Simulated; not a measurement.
## Pd_Be in Be2C (Fm-3m), charge −1

How does the lattice of Be2C (Fm-3m) respond to Pd_Be at charge −1, and which states lie at the filling edge? The model is a cell of 81 host atoms with 1 Be taken out and 1 Pd put in.

Method: plane-wave PAW DFT, PBE; relaxation and single points of a defect supercell at fixed charge in a uniform background.

### Step 1. Starting point

The cell holds 81 atoms: 53 Be, 27 C and 1 Pd. Cell: a = 9.182 Å, b = 9.182 Å, c = 9.182 Å, α = 60.0°, β = 60.0°, γ = 60.0°. It derives from Be2C (space group Fm-3m). Nearest the centre at fractional (0.417, 0.417, 0.417): Pd41 at 0.00 Å, C45 at 1.87 Å, C51 at 1.87 Å, C69 at 1.87 Å, C42 at 1.87 Å, Be4 at 2.16 Å, Be13 at 2.16 Å, Be10 at 2.16 Å. The cell carries charge −1.

The host's dielectric constants go in as inputs: 6.98 for the electrons alone, 14.93 with the ions, computed on the host (DFPT, PBE).

The cell's shortest repeat is 9.2 Å.

The total moment is held at 1 μB.

### Step 2. Relaxation, PBE

Each atom starts 0.05 Å or so off its site in a random direction: a symmetric start keeps its symmetry, and would miss off-centre moves and Jahn–Teller distortions. Forces are taken at the zone centre alone. The cell holds 1 electron more than the neutral one, with a uniform background that keeps it neutral on the whole. The electron count is odd, so at least one spin is unpaired; this run locks the moment at 1 μB.

Contents of qm1_M1.relax/input.yaml:

```yaml
crystal:
  lattice:
    - [0.0, 6.49259117, 6.49259117]
    - [6.49259117, 0.0, 6.49259117]
    - [6.49259117, 6.49259117, 0.0]
  atoms:
    - { symbol: Be, position: [0.25, 0.25, 0.25] }
    - { symbol: Be, position: [0.08333333, 0.08333333, 0.08333333] }
    - { symbol: C, position: [0.0, 0.0, 0.0] }
    - { symbol: Be, position: [0.25, 0.25, 0.58333333] }
    - { symbol: Be, position: [0.08333333, 0.08333333, 0.41666667] }
    - { symbol: C, position: [0.0, 0.0, 0.33333333] }
    - { symbol: Be, position: [0.25, 0.25, 0.91666667] }
    - { symbol: Be, position: [0.08333333, 0.08333333, 0.75] }
    - { symbol: C, position: [0.0, 0.0, 0.66666667] }
    - { symbol: Be, position: [0.25, 0.58333333, 0.25] }
    - { symbol: Be, position: [0.08333333, 0.41666667, 0.08333333] }
    - { symbol: C, position: [0.0, 0.33333333, 0.0] }
    - { symbol: Be, position: [0.25, 0.58333333, 0.58333333] }
    - { symbol: Be, position: [0.08333333, 0.41666667, 0.41666667] }
    - { symbol: C, position: [0.0, 0.33333333, 0.33333333] }
    - { symbol: Be, position: [0.25, 0.58333333, 0.91666667] }
    - { symbol: Be, position: [0.08333333, 0.41666667, 0.75] }
    - { symbol: C, position: [0.0, 0.33333333, 0.66666667] }
    - { symbol: Be, position: [0.25, 0.91666667, 0.25] }
    - { symbol: Be, position: [0.08333333, 0.75, 0.08333333] }
    - { symbol: C, position: [0.0, 0.66666667, 0.0] }
    - { symbol: Be, position: [0.25, 0.91666667, 0.58333333] }
    - { symbol: Be, position: [0.08333333, 0.75, 0.41666667] }
    - { symbol: C, position: [0.0, 0.66666667, 0.33333333] }
    - { symbol: Be, position: [0.25, 0.91666667, 0.91666667] }
    - { symbol: Be, position: [0.08333333, 0.75, 0.75] }
    - { symbol: C, position: [0.0, 0.66666667, 0.66666667] }
    - { symbol: Be, position: [0.58333333, 0.25, 0.25] }
    - { symbol: Be, position: [0.41666667, 0.08333333, 0.08333333] }
    - { symbol: C, position: [0.33333333, 0.0, 0.0] }
    - { symbol: Be, position: [0.58333333, 0.25, 0.58333333] }
    - { symbol: Be, position: [0.41666667, 0.08333333, 0.41666667] }
    - { symbol: C, position: [0.33333333, 0.0, 0.33333333] }
    - { symbol: Be, position: [0.58333333, 0.25, 0.91666667] }
    - { symbol: Be, position: [0.41666667, 0.08333333, 0.75] }
    - { symbol: C, position: [0.33333333, 0.0, 0.66666667] }
    - { symbol: Be, position: [0.58333333, 0.58333333, 0.25] }
    - { symbol: Be, position: [0.41666667, 0.41666667, 0.08333333] }
    - { symbol: C, position: [0.33333333, 0.33333333, 0.0] }
    - { symbol: Be, position: [0.58333333, 0.58333333, 0.58333333] }
    - { symbol: Pd, position: [0.41666667, 0.41666667, 0.41666667] }
    - { symbol: C, position: [0.33333333, 0.33333333, 0.33333333] }
    - { symbol: Be, position: [0.58333333, 0.58333333, 0.91666667] }
    - { symbol: Be, position: [0.41666667, 0.41666667, 0.75] }
    - { symbol: C, position: [0.33333333, 0.33333333, 0.66666667] }
    - { symbol: Be, position: [0.58333333, 0.91666667, 0.25] }
    - { symbol: Be, position: [0.41666667, 0.75, 0.08333333] }
    - { symbol: C, position: [0.33333333, 0.66666667, 0.0] }
    - { symbol: Be, position: [0.58333333, 0.91666667, 0.58333333] }
    - { symbol: Be, position: [0.41666667, 0.75, 0.41666667] }
    - { symbol: C, position: [0.33333333, 0.66666667, 0.33333333] }
    - { symbol: Be, position: [0.58333333, 0.91666667, 0.91666667] }
    - { symbol: Be, position: [0.41666667, 0.75, 0.75] }
    - { symbol: C, position: [0.33333333, 0.66666667, 0.66666667] }
    - { symbol: Be, position: [0.91666667, 0.25, 0.25] }
    - { symbol: Be, position: [0.75, 0.08333333, 0.08333333] }
    - { symbol: C, position: [0.66666667, 0.0, 0.0] }
    - { symbol: Be, position: [0.91666667, 0.25, 0.58333333] }
    - { symbol: Be, position: [0.75, 0.08333333, 0.41666667] }
    - { symbol: C, position: [0.66666667, 0.0, 0.33333333] }
    - { symbol: Be, position: [0.91666667, 0.25, 0.91666667] }
    - { symbol: Be, position: [0.75, 0.08333333, 0.75] }
    - { symbol: C, position: [0.66666667, 0.0, 0.66666667] }
    - { symbol: Be, position: [0.91666667, 0.58333333, 0.25] }
    - { symbol: Be, position: [0.75, 0.41666667, 0.08333333] }
    - { symbol: C, position: [0.66666667, 0.33333333, 0.0] }
    - { symbol: Be, position: [0.91666667, 0.58333333, 0.58333333] }
    - { symbol: Be, position: [0.75, 0.41666667, 0.41666667] }
    - { symbol: C, position: [0.66666667, 0.33333333, 0.33333333] }
    - { symbol: Be, position: [0.91666667, 0.58333333, 0.91666667] }
    - { symbol: Be, position: [0.75, 0.41666667, 0.75] }
    - { symbol: C, position: [0.66666667, 0.33333333, 0.66666667] }
    - { symbol: Be, position: [0.91666667, 0.91666667, 0.25] }
    - { symbol: Be, position: [0.75, 0.75, 0.08333333] }
    - { symbol: C, position: [0.66666667, 0.66666667, 0.0] }
    - { symbol: Be, position: [0.91666667, 0.91666667, 0.58333333] }
    - { symbol: Be, position: [0.75, 0.75, 0.41666667] }
    - { symbol: C, position: [0.66666667, 0.66666667, 0.33333333] }
    - { symbol: Be, position: [0.91666667, 0.91666667, 0.91666667] }
    - { symbol: Be, position: [0.75, 0.75, 0.75] }
    - { symbol: C, position: [0.66666667, 0.66666667, 0.66666667] }
  host:
    repeats: [3, 3, 3]
    atoms:
      - { symbol: Be, position: [0.75, 0.75, 0.75] }
      - { symbol: Be, position: [0.25, 0.25, 0.25] }
      - { symbol: C, position: [0.0, 0.0, 0.0] }
total_charge: -1
basis:
  ecutwfc: 420
  xc_grid: 2
hamiltonian:
  xc: pbe
kpoints:
  mp_grid: { grid: [1, 1, 1] }
magnetization:
  spin_polarized: true
  initial_magnetization: 1
  spin_locking: { lock_magnetization: hard }
scf:
  occupations: { method: fixed }
  max_iter: 60
output:
  forces: true
  charged_corrections:
    epsilon: 6.98
    static_epsilon: 14.93
    defect_position: [0.416667, 0.416667, 0.416667]
relax:
  f_tol: 0.01
  max_steps: 80
  random_displacement: { amplitude: 0.05, seed: 8942 }
checkpoint:
  write: "../qm1_M1.relax.run"
  compress: false
  write_wavefunctions: true
  write_every: 100000
```

Run with:

```console
$ dft run input.yaml --threads 2 --pin off --max-ram 3768MiB --backend cpu --events-out ev --progress --plain --runs-dir out
```

Numbers of over 12 decimals in the logs are rounded to 6 here.

Log:

```text
[... repeated set-up lines and file paths are left out, and long positions are rounded to six places ...]
Engine: dft, aarch64-unknown-linux-gnu
Pseudopotentials: kind: paw
Pseudopotential: Be, paw, valence charge 2, recommended cutoff 420 eV (normal), Be.paw
Pseudopotential: C, paw, valence charge 4, recommended cutoff 420 eV (normal), C.paw
Pseudopotential: Pd, paw, valence charge 18, recommended cutoff 420 eV (normal), Pd.paw
Functional definition: PBE
  parameter kappa = 0.804
  parameter beta = 0.066725
  exchange = pbe_x(kappa = kappa, mu = beta*pi^2/3)
  correlation = pbe_c(beta = beta)
Crystal: 81 atoms, lattice volume = 547.374 Å³
Basis set: ecut = 420 eV, 10777 PW (Γ), exchange–correlation on 128×128×128 points (8 copies of the dense FFT grid, shifted against one another)
Bands: 198, of which v1, the nominal top of the filled ones, is band 117 counted from 1 (116 counted from 0)
Symmetry: 1 space group operations
k-points: 1
Non-local potential: Be, projectors of the file, l = 0: 2, l = 1: 2, l = 2: 1
Non-local potential: C, projectors of the file, l = 0: 2, l = 1: 2, l = 2: 1
Non-local potential: Pd, projectors of the file, l = 0: 2, l = 1: 2, l = 2: 2, l = 3: 1
PAW form: soft (Blöchl's): semilocal exchange-correlation on the pseudo side does not see the compensation charge
PAW one-centre angular grid: Be, 110 points (default); XC on 64 Gauss nodes
PAW one-centre angular grid: C, 110 points (default); XC on 64 Gauss nodes
PAW one-centre angular grid: Pd, 590 points (default); XC on 64 Gauss nodes
Initial density: superposition of atomic densities (chi_scale 0.1, normalization cell, long waves kept (reshape's long-wave potential 0.37 eV rms))
Starting moments: Σ|m| = 1 μB on 81 of 81 sites
Initial wavefunctions: pseudopotential atomic-orbital guess
Functional: x = pbe(κ = 0.804, μ = 0.219515), c = pbe(β = 0.066725)
SCF iter   1: F=—  HF=-18679.890755 eV  |F-HF|=—  |Δ(HF+E_count)|=         —  Δρ=5.65e-2 (↑5.47e-2 ↓5.65e-2)  dr2=8.98e1  dr2_m=1.31e-1  M=1.000 μB ∫|m|=1.009 μB  β_m=0.30  ethr=3.10e-3  ⟨swp⟩=6.0  Hψ=1652  notcnv=0  defer=154
preconditioner: auto → Resta (q_TF=auto, 2.366 Å⁻¹)  ε∞=3.7  [insulator: Δε(μ)=0.039 eV  Ē_g=14.473 eV  n_scr=112 (ndim 8)  ℏωp=23.8 eV  f_vac=0.000  ε∞_Penn≈3.7]
spin=Collinear: Resta preconditioning applied to the charge; magnetization (m = ρ↑ − ρ↓) channel mixes plain (no charge-response kernel on spin).
SCF iter   2: F=—  HF=-18660.951268 eV  |F-HF|=—  |Δ(HF+E_count)|=    1.89e1  Δρ=3.05e-2 (↑3.05e-2 ↓2.97e-2)  dr2=2.63e1  dr2_m=3.45e-2  M=1.000 μB ∫|m|=1.015 μB  β_m=0.45  ethr=3.10e-3  ⟨swp⟩=2.0  Hψ=656  notcnv=0  defer=150
SCF iter   3: F=—  HF=-18653.857220 eV  |F-HF|=—  |Δ(HF+E_count)|=    7.09e0  Δρ=1.41e-2 (↑1.34e-2 ↓1.41e-2)  dr2=5.55e0  dr2_m=5.54e-3  M=1.000 μB ∫|m|=1.061 μB  β_m=0.43  ethr=3.10e-3  ⟨swp⟩=2.5  Hψ=493  notcnv=0  defer=156
SCF iter   4: F=—  HF=-18653.085640 eV  |F-HF|=—  |Δ(HF+E_count)|=   7.72e-1  Δρ=6.77e-3 (↑6.60e-3 ↓6.77e-3)  dr2=7.82e-1  dr2_m=1.77e-3  M=1.000 μB ∫|m|=1.079 μB  β_m=0.65  ethr=2.38e-3  ⟨swp⟩=2.0  Hψ=588  notcnv=0  defer=157
SCF iter   5: F=—  HF=-18653.035211 eV  |F-HF|=—  |Δ(HF+E_count)|=   5.04e-2  Δρ=1.23e-3 (↑1.03e-3 ↓1.23e-3)  dr2=3.16e-2  dr2_m=1.88e-4  M=1.000 μB ∫|m|=1.116 μB  β_m=0.67  ethr=3.36e-4  ⟨swp⟩=2.0  Hψ=250  notcnv=0  defer=159
SCF iter   6: F=—  HF=-18653.036829 eV  |F-HF|=—  |Δ(HF+E_count)|=   1.62e-3  Δρ=3.63e-4 (↑3.36e-4 ↓3.63e-4)  dr2=2.77e-3  dr2_m=3.17e-5  M=1.000 μB ∫|m|=1.121 μB  β_m=0.74  ethr=1.35e-5  ⟨swp⟩=2.5  Hψ=459  notcnv=0  defer=159
SCF iter   7: F=—  HF=-18653.037772 eV  |F-HF|=—  |Δ(HF+E_count)|=   9.44e-4  Δρ=1.04e-4 (↑9.29e-5 ↓1.04e-4)  dr2=1.56e-4  dr2_m=2.22e-6  M=1.000 μB ∫|m|=1.124 μB  β_m=0.78  ethr=1.19e-6  ⟨swp⟩=2.0  Hψ=432  notcnv=0  defer=159
SCF iter   8: F=—  HF=-18653.038340 eV  |F-HF|=—  |Δ(HF+E_count)|=   5.68e-4  Δρ=4.41e-5 (↑3.02e-5 ↓4.41e-5)  dr2=3.06e-5  dr2_m=1.05e-6  M=1.000 μB ∫|m|=1.124 μB  β_m=0.78  ethr=6.69e-8  ⟨swp⟩=2.0  Hψ=567  notcnv=0  defer=156
SCF iter   9: F=—  HF=-18653.038343 eV  |F-HF|=—  |Δ(HF+E_count)|=   2.13e-6  Δρ=1.24e-5 (↑1.01e-5 ↓1.24e-5)  dr2=2.93e-6  dr2_m=5.27e-8  M=1.000 μB ∫|m|=1.124 μB  β_m=0.77  ethr=1.31e-8  ⟨swp⟩=2.0  Hψ=446  notcnv=0  defer=156
SCF iter  10: F=—  HF=-18653.038343 eV  |F-HF|=—  |Δ(HF+E_count)|=   2.82e-7  Δρ=1.10e-5 (↑2.21e-6 ↓1.10e-5)  dr2=6.06e-7  dr2_m=1.53e-7  M=1.000 μB ∫|m|=1.124 μB  β_m=0.82  ethr=1.07e-9  ⟨swp⟩=4.0  Hψ=885  notcnv=0
SCF iter  11: F=—  HF=-18653.038343 eV  |F-HF|=—  |Δ(HF+E_count)|=   7.33e-8  Δρ=4.02e-6 (↑1.76e-6 ↓4.02e-6)  dr2=1.09e-7  dr2_m=2.36e-8  M=1.000 μB ∫|m|=1.124 μB  β_m=0.90  ethr=2.60e-10  ⟨swp⟩=3.0  Hψ=760  notcnv=0
SCF iter  12: F=—  HF=-18653.038343 eV  |F-HF|=—  |Δ(HF+E_count)|=   3.23e-8  Δρ=5.63e-6 (↑1.24e-6 ↓5.63e-6)  dr2=1.88e-7  dr2_m=3.81e-8  M=1.000 μB ∫|m|=1.124 μB  β_m=0.84  ethr=4.69e-11  ⟨swp⟩=3.0  Hψ=652  notcnv=0
SCF iter  13: F=—  HF=-18653.038343 eV  |F-HF|=—  |Δ(HF+E_count)|=  4.29e-10  Δρ=2.13e-6 (↑4.82e-7 ↓2.13e-6)  dr2=2.53e-8  dr2_m=5.91e-9  M=1.000 μB ∫|m|=1.124 μB  β_m=0.92  ethr=4.69e-11  ⟨swp⟩=2.5  Hψ=644  notcnv=0
[...]
relax step   5: F+E_penalty+E_count = -18657.87468007 eV  Δ(F+E_penalty+E_count) = +2.611e-1 eV  max|allowed force component| = 7.439e-1 eV/Å  Δτ_max = 0.1082 Å  (7 SCF iters, dr2 threshold 3.11e-6 eV, rejected (line search))
relax step   6: F+E_penalty+E_count = -18658.15890491 eV  Δ(F+E_penalty+E_count) = -2.313e-2 eV  max|allowed force component| = 3.962e-2 eV/Å  Δτ_max = 0.0172 Å  (9 SCF iters, accepted)
relax step   7: F+E_penalty+E_count = -18658.15947181 eV  Δ(F+E_penalty+E_count) = -5.669e-4 eV  max|allowed force component| = 1.928e-2 eV/Å  Δτ_max = 0.0023 Å  (7 SCF iters, accepted)
relax step   8: F+E_penalty+E_count = -18658.15961617 eV  Δ(F+E_penalty+E_count) = -1.444e-4 eV  max|allowed force component| = 1.557e-2 eV/Å  Δτ_max = 0.0019 Å  (7 SCF iters, accepted)
relax step   9: F+E_penalty+E_count = -18658.15969031 eV  Δ(F+E_penalty+E_count) = -7.414e-5 eV  max|allowed force component| = 8.409e-3 eV/Å  Δτ_max = 0.0023 Å  (7 SCF iters, accepted)
[...]
relax step  10: F+E_penalty+E_count = -18658.15971189 eV  Δ(F+E_penalty+E_count) = -2.158e-5 eV  max|allowed force component| = 7.449e-3 eV/Å  Δτ_max = 0.0010 Å  (7 SCF iters, accepted)
NSCF: frozen V_eff on 1 k-points
the band table was solved once a step of the walk had ended and its energy, with any forces and stress, was formed, with the checks that follow a solve (2232 applications of the Hamiltonian). They found nothing against the state; [...]
SCF converged after 7 iterations
Stability checked in part: among states of this total moment the steps that led to this state did not find it unstable. No probe was made; neither looks for a lower state of another moment (fixed_total_moment; see scf.lower_state_search)
Magnetization: 1.0000 μB (117.0000 up, 116.0000 down)
Absolute magnetization: 1.1467 μB (∫|ρ↑−ρ↓|, with the PAW one-centre terms)
Spin contamination: 0.0009 ħ² per cell (⟨S²⟩ above its minimum at these occupations)
Per-site moments (μB) at R_I (Å): [(0.00092829, 0.690612), (-0.000709432, 0.766712), (0.00776409, 0.769557), [... 78 left out ...]
Free energy (F): -18658.159712 eV
Harris-Foulkes:  -18658.159712 eV  (|F-HF|=1.46e-11)
Internal energy: -18658.159712 eV  (E = F + TS)
E sigma→0 (E₀):  -18658.159712 eV
Fermi energy:    10.437233 (↑ 10.416807, ↓ 10.437233) eV
--- Per-component energies (eV) ---
  E_band       = 465.953556
  E_kinetic    = 4222.558238
  E_local      = -6153.346592  (includes V_loc(G=0)·N_el)
  E_nonlocal   = 1162.445688
  E_hartree    = 2416.474582
  E_xc         = -2579.283507
  E_vxc        = -3009.058299  (∫ρ·V_xc dr)
  E_paw        = -9591.269843  (= ΣΔE_a)
  E_vpaw       = -589.595118  (= ΣTr[D̂ρ^β])
  E_aug_tail   = 0.000432  (compensation charges beyond the density's cutoff)
  E_ewald      = -8135.738710
  E_smearing   = -0.000000  (= −TS)
  E_closure    = 0.000000  (closes the sum)
  E_deformation_potential = -20.023786  (in the stress; not in F)
  Σ components = -18658.159712   (vs F -18658.159712, Δ=0.00e0)
--- Forces (eV/Å), atoms counted from 1 ---
  atom   1  Be     0.00033559     0.00006175    -0.00117767
  atom   2  Be    -0.00001922    -0.00059427    -0.00036722
  [... 1 atom left out ...]
  atom   4  Be    -0.00091996     0.00018675    -0.00099276
  [... 8 atoms left out ...]
  atom  13  Be     0.00045087     0.00160642    -0.00137307
  [... 14 atoms left out ...]
  atom  28  Be     0.00005703     0.00012082     0.00097708
  [... 2 atoms left out ...]
  atom  31  Be     0.00135974     0.00168421    -0.00186423
  [... 5 atoms left out ...]
  atom  37  Be    -0.00020966    -0.00157327    -0.00039991
  [... 3 atoms left out ...]
  atom  41  Pd     0.00744925    -0.00105809     0.00381410
  atom  42  C     -0.00048870     0.00100236    -0.00067319
  [... 2 atoms left out ...]
  atom  45  C     -0.00102548    -0.00061303     0.00044971
  [... 5 atoms left out ...]
  atom  51  C     -0.00134622    -0.00141026     0.00056188
  [... 17 atoms left out ...]
  atom  69  C     -0.00197495    -0.00018616    -0.00032336
  [... 12 atoms left out ...]
  max |Σ_I F_I| component: 3.82e-6 eV/Å
--- Charged-cell corrections in eV (Makov–Payne, q = -1.000 e, ε = 14.930) ---
  F (periodic)     = -18658.159712  (uncorrected; the corrections below are reported, never added to it)
  E_corr1          = +0.170271  (monopole, q²α_M/2εL)
  F Makov-Payne    = -18657.989441  (F + E_corr1; no measured alignment; for a localised charge, not one spread in a band: unchecked)
  no potential alignment in this run, which stands beside a crystal: run the host's input off dft write-host-input, and read the two finished runs by dft place-levels (neither reads a slab, a wire or a sheet, whose cell leaves a vacuum)
--- Band table (eV) ---
  k-point 0 ↑: bands = ["-75.0437", "-40.9597", "-40.8080", "-40.8054", [... 190 left out ...] "20.4185", "20.4489", "20.4492", "20.4504"]
  k-point 0 ↓: bands = ["-74.9712", "-40.8390", "-40.7584", "-40.7567", [... 190 left out ...] "20.4426", "20.4535", "20.4658", "20.4661"]
--- Relaxed structure (10 steps of the walk, 9 accepted, 0 SCFs on fresh bases) ---
  F+E_penalty+E_count = -18658.15971189 eV   max|allowed force component| = 7.449e-3 eV/Å
  atoms:
    - { symbol: Be, position: [0.247282, 0.247059, 0.251151] }
    - { symbol: Be, position: [0.082552, 0.082322, 0.084372] }
    [... 1 atom left out ...]
    - { symbol: Be, position: [0.245099, 0.244928, 0.591070] }
    [... 8 atoms left out ...]
    - { symbol: Be, position: [0.245191, 0.585227, 0.590856] }
    [... 14 atoms left out ...]
    - { symbol: Be, position: [0.586918, 0.246276, 0.246247] }
    [... 2 atoms left out ...]
    - { symbol: Be, position: [0.585457, 0.244963, 0.590901] }
    [... 5 atoms left out ...]
    - { symbol: Be, position: [0.586945, 0.586646, 0.246359] }
    [... 3 atoms left out ...]
    - { symbol: Pd, position: [0.415575, 0.415158, 0.420014] }
    - { symbol: C, position: [0.324204, 0.324075, 0.320465] }
    [... 2 atoms left out ...]
    - { symbol: C, position: [0.322188, 0.322023, 0.700051] }
    [... 5 atoms left out ...]
    - { symbol: C, position: [0.324252, 0.697372, 0.320641] }
    [... 17 atoms left out ...]
    - { symbol: C, position: [0.697655, 0.324083, 0.320565] }
    [... 12 atoms left out ...]
```

Elapsed: 3.5 min, on 2 threads of Arm Neoverse N1, shared host; peak memory 1 GiB.

Step by step:

| step | energy less that of the first step (eV) | largest force component (eV/Å) |
| --- | --- | --- |
| 1 | 0.0000 | 7.0180 |
| 2 | -3.9308 | 2.9960 |
| 3 | -5.0569 | 0.2666 |
| 4 | -5.0974 | 0.2232 |
| 5 | -4.8363 | 0.7439 |
| 6 | -5.1206 | 0.0396 |
| 7 | -5.1211 | 0.0193 |
| 8 | -5.1213 | 0.0156 |
| 9 | -5.1213 | 0.0084 |
| 10 | -5.1214 | 0.0074 |

Relaxation step 5 was tried and not accepted.

The atoms that moved most (Å, from the sites as typed, ahead of the random displacement, the mean shift of all atoms taken out):

| atom | dx | dy | dz | length |
| --- | --- | --- | --- | --- |
| C45 | 0.144 | 0.144 | -0.144 | 0.249 |
| C42 | -0.143 | -0.143 | -0.117 | 0.234 |
| C69 | -0.142 | 0.118 | 0.143 | 0.234 |
| C51 | 0.118 | -0.142 | 0.142 | 0.233 |
| Be7 | 0.046 | 0.046 | -0.046 | 0.079 |
| Be4 | 0.018 | 0.018 | -0.063 | 0.068 |
| Be31 | 0.017 | 0.062 | -0.017 | 0.067 |
| Be13 | 0.062 | 0.017 | -0.017 | 0.066 |

The largest force component ends at 0.0074 eV/Å, within the tolerance of 0.01 eV/Å. The energy fell by 5.12 eV, counted from the randomly displaced start.

Neighbours of Pd41 at the end:

| atom | distance (Å) |
| --- | --- |
| C45 | 2.099 |
| C42 | 2.115 |
| C69 | 2.115 |
| C51 | 2.116 |
| Be4 | 2.212 |
| Be31 | 2.212 |
| Be13 | 2.213 |
| Be28 | 2.225 |
| Be10 | 2.226 |
| Be37 | 2.226 |

(Part 1 of 3 ends here.)

[Logs are printed without paths, hosts, clocks, repeated set-up lines and the standing remarks that a program may print on its own settings, such as how far it seeks lower states.]

[Hosts, paths, dates, database ids (printed as entryN), source tags and the programs' standing remarks are cut or masked in the printed files.]

[A defect's name tells the site on which it was built; relaxed atoms can leave that site.]

[For some hosts the program warned that the k-mesh of the response run may be too coarse for force constants and the static dielectric constant; such warnings are not shown here.]
